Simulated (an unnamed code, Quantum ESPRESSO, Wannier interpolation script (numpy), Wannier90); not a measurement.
**AlPt: spin Hall conductivity from Wannier functions**

Aim: the intrinsic spin Hall conductivity of AlPt and its change with filling.

Main program and level: unnamed code; PBEsol, plane waves, spinors with spin–orbit coupling; Wannier interpolation.

### 1. The starting structure

It takes space group Pm-3m (No. 221, cubic). Conventional cell: a = 3.092 Å, b = 3.092 Å, c = 3.092 Å, α = 90.00°, β = 90.00°, γ = 90.00°. Nearest to Al lie 8 Pt at 2.68 Å. Pt has 8 Al at 2.68 Å nearest. Farther neighbours are not listed.

The cell is taken from the Materials Project. The cell comes from a database of computed structures and need not be a phase that has been made.

### 2. SCF on spinors

A spin Hall current needs spin–orbit coupling here, so the states are spinors from the start. The run fixes the density and the energy scale for the windows of the Wannier step. A path through the zone is solved too, as a test for the model.

input.yaml reads:

```yaml
crystal:
  lattice:
    - [3.091546, 0.0, 0.0]
    - [0.0, 3.091546, 0.0]
    - [0.0, 0.0, 3.091546]
  atoms:
    - { symbol: Al, position: [0.0, 0.0, 0.0] }
    - { symbol: Pt, position: [0.5, 0.5, 0.5] }
kpoints:
  mp_grid: { grid: [7, 7, 7] }
  band_path:
    path:
      - [0.0, 0.0, 0.0]
      - [0.0, 0.5, 0.0]
      - [0.5, 0.5, 0.0]
      - [0.0, 0.0, 0.0]
      - [0.5, 0.5, 0.5]
      - [0.0, 0.5, 0.0]
    npoints: 15
scf:
  occupations: { method: fermi_dirac, width: 0.05 }
  n_extra_bands: 15
  max_iter: 120
  lower_state_search: "off"
hamiltonian:
  xc: pbesol
  pseudopotentials: { kind: paw_fr, paw: { folder: soft_1 }, xc_functional: pbe }
magnetization:
  noncollinear: true
  spin_orbit: true
output:
  write_bands: true
  eigenvalues: true
checkpoint:
  write: ck
```

The run is started by

```console
> dft run input.yaml --threads 4 --pin off --max-ram 9216MiB --backend cpu --events-out ev --progress --plain --runs-dir out
```

Numbers of over 12 decimals in the logs are rounded to 6 here.

The log of the run:

```text
scf.n_extra_bands = 15 over 21 filled bands (N_el = 21.0): the run solves 36 bands
Engine: dft, aarch64-unknown-linux-gnu
Pseudopotentials: kind: paw_fr
Pseudopotential: Al, paw, valence charge 3, recommended cutoff 420 eV (normal), soft_1/Al.paw
Pseudopotential: Pt, paw, valence charge 18, recommended cutoff 420 eV (normal), soft_1/Pt.paw
Functional definition: PBEsol
  exchange = pbesol_x
  correlation = pbesol_c
non-collinear run that drives no moment, with spin-orbit: no starting moment large enough to seed its density (crystal.atoms[].spin), no starting occupations that ask for one, no magnetisation constraint and no magnetic field, so the semilocal B_xc is pinned to zero
Crystal: 2 atoms, lattice volume = 29.548 Å³
Basis set: ecut = 420 eV, 587 PW (Γ)
Bands: 36, of which v1, the nominal top of the filled ones, is band 21 counted from 1 (20 counted from 0)
Symmetry: 48 space group operations + 48 with time reversal
Magnetic group: BNS 221.93 (UNI 1595), of the structure as read, at distance tolerance 3.1e-5 Å
k-points: 20 of 343
Projection manifold: j_resolved (fully-relativistic pseudo-atomic orbitals)
Non-local potential: Al, projectors of the file, resolved by j, l = 0: 2, l = 1: 4, l = 2: 2
Non-local potential: Pt, projectors of the file, resolved by j, l = 0: 3, l = 1: 4, l = 2: 4, l = 3: 2
PAW form: soft (Blöchl's): semilocal exchange-correlation on the pseudo side does not see the compensation charge
PAW frozen core: Al, regenerated for the run's functional, and the local potential with it (the file was generated under x = pbe(κ = 0.804, μ = 0.219515), c = pbe(β = 0.066725))
PAW frozen core: Pt, regenerated for the run's functional, and the local potential with it (the file was generated under x = pbe(κ = 0.804, μ = 0.219515), c = pbe(β = 0.066725))
PAW one-centre angular grid: Al, 110 points (default); XC on 64 Gauss nodes
PAW one-centre angular grid: Pt, 590 points (default); XC on 64 Gauss nodes
Initial density: superposition of atomic densities (chi_scale 0.1, normalization cell, long waves kept (reshape's long-wave potential 0.00 eV rms))
Initial wavefunctions: pseudopotential atomic-orbital guess
Functional: x = pbesol(κ = 0.804, μ = 0.123457), c = pbesol(β = 0.046)
SCF iter   1: F=—  HF=-12946.620601 eV  |F-HF|=—  |Δ(HF+E_count)|=         —  Δρ=9.65e-2  dr2=3.37e0  dr2_m=0.00e0 (ungated)  ethr=3.10e-3  |M|=0.00e0 ∫|m|=0.00e0 μB  |m|>n=0.0e0 m-floor=0.0e0 τ_xc=0.0e0  β_m=0.30  ⟨swp⟩=6.0  Hψ=2149  notcnv=0  defer=40
preconditioner: auto → none  [insulator: Δε(μ)=0.351 eV  Ē_g=12.743 eV  σ=0.050 eV  W_gap=0.85  n_scr=6 (ndim 8)  ℏωp=24.6 eV  f_vac=0.000  D(μ)=0.42/eV (n_scr^D=0)  ε∞_Penn≈4.7]
SCF iter   2: F=—  HF=-12945.811270 eV  |F-HF|=—  |Δ(HF+E_count)|=   8.09e-1  Δρ=2.54e-2  dr2=1.53e-1  dr2_m=0.00e0 (ungated)  ethr=3.10e-3  |M|=0.00e0 ∫|m|=0.00e0 μB  |m|>n=0.0e0 m-floor=0.0e0 τ_xc=0.0e0  β_m=0.30  ⟨swp⟩=2.4  Hψ=672  notcnv=0  defer=164
SCF iter   3: F=—  HF=-12945.772435 eV  |F-HF|=—  |Δ(HF+E_count)|=   3.88e-2  Δρ=1.73e-2  dr2=6.23e-2  dr2_m=0.00e0 (ungated)  ethr=7.30e-4  |M|=0.00e0 ∫|m|=0.00e0 μB  |m|>n=0.0e0 m-floor=0.0e0 τ_xc=0.0e0  β_m=0.56  ⟨swp⟩=2.0  Hψ=408  notcnv=0  defer=168
SCF iter   4: F=—  HF=-12945.745363 eV  |F-HF|=—  |Δ(HF+E_count)|=   2.71e-2  Δρ=4.33e-3  dr2=3.56e-3  dr2_m=0.00e0 (ungated)  ethr=2.97e-4  |M|=0.00e0 ∫|m|=0.00e0 μB  |m|>n=0.0e0 m-floor=0.0e0 τ_xc=0.0e0  β_m=0.73  ⟨swp⟩=2.0  Hψ=356  notcnv=0  defer=170
SCF iter   5: F=—  HF=-12945.743847 eV  |F-HF|=—  |Δ(HF+E_count)|=   1.52e-3  Δρ=4.30e-4  dr2=5.05e-5  dr2_m=0.00e0 (ungated)  ethr=1.69e-5  |M|=0.00e0 ∫|m|=0.00e0 μB  |m|>n=0.0e0 m-floor=0.0e0 τ_xc=0.0e0  β_m=0.71  ⟨swp⟩=1.9  Hψ=365  notcnv=0  defer=170
SCF iter   6: F=—  HF=-12945.743828 eV  |F-HF|=—  |Δ(HF+E_count)|=   1.88e-5  Δρ=3.55e-5  dr2=2.35e-7  dr2_m=0.00e0 (ungated)  ethr=2.40e-7  |M|=0.00e0 ∫|m|=0.00e0 μB  |m|>n=0.0e0 m-floor=0.0e0 τ_xc=0.0e0  β_m=0.84  ⟨swp⟩=2.1  Hψ=430  notcnv=0  defer=170
SCF iter   7: F=-12945.743828 eV  HF=-12945.743828 eV  |F-HF|=3.58e-9  |Δ(HF+E_count)|=   2.23e-8  Δρ=3.31e-6  dr2=4.50e-9  dr2_m=0.00e0 (ungated)  ethr=4.76e-10  |M|=0.00e0 ∫|m|=0.00e0 μB  |m|>n=0.0e0 m-floor=0.0e0 τ_xc=0.0e0  ⟨swp⟩=7.8  Hψ=1561  notcnv=0
SCF 1 converged in 7 iterations: F = -12945.743828 eV  dr2 = 4.50e-9
  greatest PAW one-centre occupation: 1.000 electrons in one spin orbital (limit 2), on the Pt atom at site 1 (counted from 0), in its partial waves of l = 0
NSCF: frozen V_eff on 76 k-points
SCF converged after 7 iterations
Magnetization: |M| = 0.0000 μB,  M = (+0.0000, +0.0000, +0.0000) μB
Absolute magnetization: 0.0000 μB (∫|m|)
  site 0: m = (+0.0000, +0.0000, +0.0000) μB, |m| = 0.0000 μB  (R = 1.10 Å)
  site 1: m = (+0.0000, +0.0000, +0.0000) μB, |m| = 0.0000 μB  (R = 1.10 Å)
Free energy (F): -12945.743828 eV
Harris-Foulkes:  -12945.743828 eV  (|F-HF|=3.58e-9)
Internal energy: -12945.740172 eV  (E = F + TS)
E sigma→0 (E₀):  -12945.742000 eV
Entropy (-TS):   -0.003656 eV (-1.828 meV/atom)
Fermi energy:    16.978610 eV
--- Per-component energies (eV) ---
  E_band       = -228.553649
  E_kinetic    = 608.059031
  E_local      = -2116.820732  (includes V_loc(G=0)·N_el)
  E_nonlocal   = 224.853860
  E_hartree    = 839.435176
  E_xc         = -264.854669
  E_vxc        = -295.896636  (∫ρ·V_xc dr)
  E_paw        = -9834.655888  (= ΣΔE_a)
  E_vpaw       = -327.617342  (= ΣTr[D̂ρ^β])
  E_aug_tail   = 0.000864  (compensation charges beyond the density's cutoff)
  E_ewald      = -2402.069067
  E_core_change = 0.311252  (= ΣΔE_core)
  E_smearing   = -0.003656  (= −TS)
  E_closure    = 0.000000  (closes the sum)
  Σ components = -12945.743828   (vs F -12945.743828, Δ=0.00e0)
--- Band table (eV; the first three rows and the last of 20) ---
  k-point 0: bands = [... 17 lower, 13.9609, 14.7371, 14.7371, 19.9824, 19.9824, 20.9022, 20.9022, 20.9022, ... 11 higher]
  k-point 1: bands = [... 17 lower, 13.8443, 14.5507, 14.5507, 18.8306, 18.8306, 20.9608, 20.9608, 21.5596, ... 11 higher]
  k-point 2: bands = [... 17 lower, 13.4086, 14.4569, 14.4569, 16.7562, 16.7562, 22.4538, 22.4538, 23.1270, ... 11 higher]
  k-point 19: bands = [... 17 lower, 15.0598, 16.5293, 16.5293, 17.9016, 17.9016, 18.5589, 18.5589, 19.2042, ... 11 higher]
```

Elapsed: 7.2 s, on 4 threads of Arm Neoverse N1, shared host; peak memory 0.38 GiB.

Reading the cycles: dr2 is the Hartree energy of the density residual (eV), the measure of convergence; HF is the Harris–Foulkes estimate of the energy, which meets the free energy F at convergence.

Read from the output:

| Quantity | Value |
| --- | --- |
| Fermi energy | 16.98 eV |

The run, held to time reversal, converged; its Fermi energy lies at 16.98 eV on this program's zero.

### 3. The Wannier set

The dense sums are done on a tight-binding model made from this coarse mesh. The frozen window covers the Fermi energy, where the model has to be best; the outer window reaches high to give the trial orbitals states to project on.

Trial orbitals: Al 3s, Al 3p, Pt 6s, Pt 6p and Pt 5d (26 spinor functions). The windows are counted from the Fermi energy of the run before: outer to 41.3 eV above it, frozen to 3.0 eV.

input.yaml, the sections that differ from step 2:

```yaml
kpoints:
  mp_grid: { grid: [7, 7, 7] }
checkpoint:
  read: ck
output:
  wannier:
    kmesh: [5, 5, 5]
    projections:
      - { species: Al, l: s, shell: 3 }
      - { species: Al, l: p, shell: 3 }
      - { species: Pt, l: s, shell: 6 }
      - { species: Pt, l: p, shell: 6 }
      - { species: Pt, l: d, shell: 5 }
    seedname: w
    disentanglement: { window: [5.09, 58.3], frozen_window: [5.09, 19.98] }
# crystal, scf, hamiltonian, magnetization: as in step 2
```

The log of the run:

```text
Pt: the file doesn't list 6p, so it is added from the neutral free atom; the dataset's partial waves leave at most 1.8e-2 of an orbital's norm unspanned inside its sphere
[...]
Crystal: 2 atoms, lattice volume = 29.548 Å³
Basis set: ecut = 420 eV, 587 PW (Γ)
Bands: 36, of which v1, the nominal top of the filled ones, is band 21 counted from 1 (20 counted from 0)
[... 1 set-up line left out ...]
[...]
k-points: 20 of 343
Projection manifold: j_resolved (fully-relativistic pseudo-atomic orbitals)
[...]
Stability of the state it starts from, as read at its close in the noncollinear treatment: not read negative (Ritz values of 1 − χ₀K, real part plus size of imaginary part, from 0.95 to 1.1, by its mixing steps under the symmetry group of the SCF that read it)
[...]
iter 1 solved again at ethr=1.11e-6 eV; its pass at ethr=3.10e-3 eV (dr2=2.33e-4 eV) is discarded
SCF iter   1: F=—  HF=-12945.743829 eV  |F-HF|=—  |Δ(HF+E_count)|=         —  Δρ=2.88e-6  dr2=3.89e-9  dr2_m=0.00e0 (ungated)  ethr=1.11e-6  |M|=0.00e0 ∫|m|=0.00e0 μB  |m|>n=0.0e0 m-floor=0.0e0 τ_xc=0.0e0  β_m=0.30  ⟨swp⟩=3.4  Hψ=3027  notcnv=0
eigensolver tolerance schedule: the retry pair's looser diagonalisation over-reported the residual by 59919.33 of it (diagonalisation noise at an unbounded share of the residual, at the tolerance the schedule requests for it); recorded, not acted on — ethr = c·dr2/N_el stays at c = 1.0e-1
[...]
SCF iter   2: F=—  HF=-12945.743828 eV  |F-HF|=—  |Δ(HF+E_count)|=   5.63e-7  Δρ=1.82e-6  dr2=6.55e-10  dr2_m=0.00e0 (ungated)  ethr=1.85e-11  |M|=0.00e0 ∫|m|=0.00e0 μB  |m|>n=0.0e0 m-floor=0.0e0 τ_xc=0.0e0  β_m=0.34  ⟨swp⟩=6.0  Hψ=1219  notcnv=0
SCF iter   3: F=-12945.743828 eV  HF=-12945.743828 eV  |F-HF|=1.00e-10  |Δ(HF+E_count)|=  2.07e-10  Δρ=1.01e-6  dr2=1.93e-10  dr2_m=0.00e0 (ungated)  ethr=3.12e-12  |M|=0.00e0 ∫|m|=0.00e0 μB  |m|>n=0.0e0 m-floor=0.0e0 τ_xc=0.0e0  ⟨swp⟩=1.0  Hψ=809  notcnv=0
SCF 1 converged in 3 iterations: F = -12945.743828 eV  dr2 = 1.93e-10
[...]
NSCF: frozen V_eff on 12 k-points
WARN: eigensolver did not converge (k=0): 2 band(s) unlocked after 20 sweeps at ethr=2.62e-12 eV (storage-precision floor; scheduled 1.00e-12 eV) (lowest unlocked band 32, counted from 0; max residual 1.21e-5 eV among the unlocked bands, 1.21e-5 eV over every band; other slots of this pass that fall short are told together in one closing line; warning suppressed until the next SCF loop or pass starts)
WARN: eigensolver did not converge in 2 slots of this pass, the one above among them; of largest residual over every band (k=0): 2 band(s) unlocked (lowest unlocked band 32, counted from 0; max residual 1.21e-5 eV among the unlocked bands, 1.21e-5 eV over every band); of lowest unlocked band (k=0): band 32
the Wannier pass solved 12 of the 125 points of its mesh, and has the states at the others by symmetry: states obtained by the crystal's operations at points that were solved too leave a residual of 3.72e-13 eV (read by the count's bands and the next), within 5.56e-6 eV
[...]
SCF converged after 3 iterations
Magnetization: |M| = 0.0000 μB,  M = (+0.0000, +0.0000, +0.0000) μB
Absolute magnetization: 0.0000 μB (∫|m|)
  site 0: m = (+0.0000, +0.0000, +0.0000) μB, |m| = 0.0000 μB  (R = 1.10 Å)
  site 1: m = (+0.0000, +0.0000, +0.0000) μB, |m| = 0.0000 μB  (R = 1.10 Å)
Free energy (F): -12945.743828 eV
[...]
Internal energy: -12945.740172 eV  (E = F + TS)
E sigma→0 (E₀):  -12945.742000 eV
Entropy (-TS):   -0.003656 eV (-1.828 meV/atom)
Fermi energy:    16.978630 eV
[...]
--- Band table (eV; the first three rows and the last of 20) ---
  k-point 0: bands = [... 17 lower, 13.9610, 14.7372, 14.7372, 19.9824, 19.9824, 20.9022, 20.9022, 20.9022, ... 11 higher]
  k-point 1: bands = [... 17 lower, 13.8444, 14.5507, 14.5507, 18.8306, 18.8306, 20.9608, 20.9608, 21.5596, ... 11 higher]
  k-point 2: bands = [... 17 lower, 13.4086, 14.4570, 14.4570, 16.7562, 16.7562, 22.4538, 22.4538, 23.1270, ... 11 higher]
  k-point 19: bands = [... 17 lower, 15.0599, 16.5293, 16.5293, 17.9016, 17.9016, 18.5589, 18.5589, 19.2042, ... 11 higher]
```

Run time: 16 s. Hardware: 4 threads; peak memory 0.62 GiB; 47 s of CPU time.

The run warns that some states missed the solver's threshold; the test on the path below shows whether that reached the model.

The run wrote the overlaps, projections and energies for the next step.

### 4. Sums over the zone

The spin Berry curvature peaks sharply where spin–orbit coupling splits states near the Fermi energy, so the sum is repeated on finer meshes, and a temperature smooths the occupation step.

A script picks the subspace from the projections, lowers the spread by a short descent, and takes spin and orbital operators from the orthonormalised projections. Pairs of states closer than 0.02 eV are damped in the spin and orbital sums (the key broadening serves the optics alone). Meshes are rounded to multiples of the Wannier mesh, and the results are averaged over the point group, which imposes its zeros and equalities. The tops of the windows are set anew from the energies on the Wannier mesh. 

berry.in reads:

```
seed = w
model = projections
fermi_energy = 16.97861
temperature = 300
threads = 4
electrons = 13
meshes = 30 30 30  70 70 70  100 100 100
reduce_mesh = true
outer_window = 5.09 57.46
frozen_window = 5.09 19.98
subspace_iterations = 15
spread_steps = 150
start = atomic
broadening = 0.2
bands_file = bands.tsv
path = 0 0 0  0 0.5 0  0.5 0.5 0  0 0 0  0.5 0.5 0.5  0 0.5 0
check_window = 1.5
```

The run is started by

```console
> python berry.py berry.in
```

The log of the run:

```text
Wannier interpolation of Berry-phase quantities

 bands 76, functions 26, k-points 125 (5 5 5), neighbours 6
 states in the outer window: 56 to 66; frozen: 12 to 18
 subspace: Omega_I = 21.5020 A^2 after 15 iterations; least singular value of the projections 9.47e-02; spread descent 49 steps; share on the trial orbitals 0.9867
 total spread 35.8067 A^2
   n      centre (A)                     spread (A^2)
   1    0.0000    0.0000    0.0000     1.3802
   2    0.0000    0.0000    0.0000     1.3802
   3    0.0000    0.0000    0.0000     1.4216
   4    0.0000    0.0000    0.0000     1.4216
   5    0.0000    0.0000    0.0000     1.4217
   6    0.0000    0.0000    0.0000     1.4217
[...]
sums are averaged over 96 operations of the point group (48 with time reversal)
 Fermi level of the model for 13 electrons at 300 K: 16.7556 eV (-223 meV from the typed one)

 bands on the path within 1.5 eV of the Fermi level: miss against the run's own, r.m.s. 58.4 meV, largest 189 meV (302 levels)
 model ready after 18 s

 anomalous Hall conductivity at the Fermi level (S/cm)
   mesh            T = 0: yz          zx          xy    |  T: yz          zx          xy       seconds   points summed
   30   30   30          0.0         0.0         0.0  |         0.0         0.0         0.0      16.9     27000
   70   70   70          0.0         0.0         0.0  |         0.0         0.0         0.0      13.0     15000
  100  100  100          0.0         0.0         0.0  |         0.0         0.0         0.0      22.6     35750
 mesh 30 30 30: spin Hall z:xy x:yz y:zx     439.4     439.4     439.4; orbital    -320.3    -320.3    -320.3; Nernst   0.000   0.000   0.000
 mesh 70 70 70: spin Hall z:xy x:yz y:zx     430.6     430.6     430.6; orbital    -304.8    -304.8    -304.8; Nernst   0.000   0.000   0.000
 mesh 100 100 100: spin Hall z:xy x:yz y:zx     430.1     430.1     430.1; orbital    -304.2    -304.2    -304.2; Nernst   0.000   0.000   0.000
 largest part removed by the averaging on the shifted mesh 30 30 30 (noise of model and mesh): ahc 0, shc 12, ohc 48

 at the Fermi level, T = 300 K: states below 13.000, density of states 0.761 /eV a cell
[...]
plasma energies xx yy zz (eV):    7.248    7.248    7.248
[...]
spin Hall conductivity ((hbar/e) S/cm); rows current, columns field
   x         0.0        0.0        0.0
             0.0        0.0      430.1
             0.0     -430.1        0.0
   y         0.0        0.0     -430.1
             0.0        0.0        0.0
           430.1        0.0        0.0
   z         0.0      430.1        0.0
          -430.1        0.0        0.0
             0.0        0.0        0.0
 orbital (atom-centred) Hall conductivity ((hbar/e) S/cm); rows current, columns field
   x         0.0        0.0        0.0
             0.0        0.0     -304.2
             0.0      304.2        0.0
   y         0.0        0.0      304.2
             0.0        0.0        0.0
          -304.2        0.0        0.0
   z         0.0     -304.2        0.0
           304.2        0.0        0.0
             0.0        0.0        0.0
[...]
done after 70 s
```

The job ended after 71 s (4 threads; peak memory 0.38 GiB; 4 min of CPU time).

The model misses the run's bands near the Fermi energy by more than 50 meV r.m.s. or 400 meV, so its sums are not taken as properties.

Numbers from this step:

* least singular value of the projections: 0.09474
* miss along the path near the Fermi energy, r.m.s.: 0.05839 eV
* miss along the path near the Fermi energy, largest: 0.1886 eV

### 5. Summary of results

```json
{
  "Hall conductivities": "none obtained"
}
```

No Hall value is taken from this chain: the model missed its limits, as told above.

[Logs and program files are shortened in this print: banners, set-up blocks, solver, clock and traceback lines can be left out without a mark of their own.]

[Logs are printed without paths, hosts, clocks, repeated set-up lines and the standing remarks that a program may print on its own settings, such as how far it seeks lower states.]

[Hosts, paths, dates, database ids (printed as entryN), source tags and the programs' standing remarks are cut or masked in the printed files.]

[Where a cell is said to come from a database of computed structures, the database is the Materials Project.]

[Lattice constants of own cells that a recipe calls measured were typed without a cited source.]

[This study's Quantum ESPRESSO runs used version 7.5.]
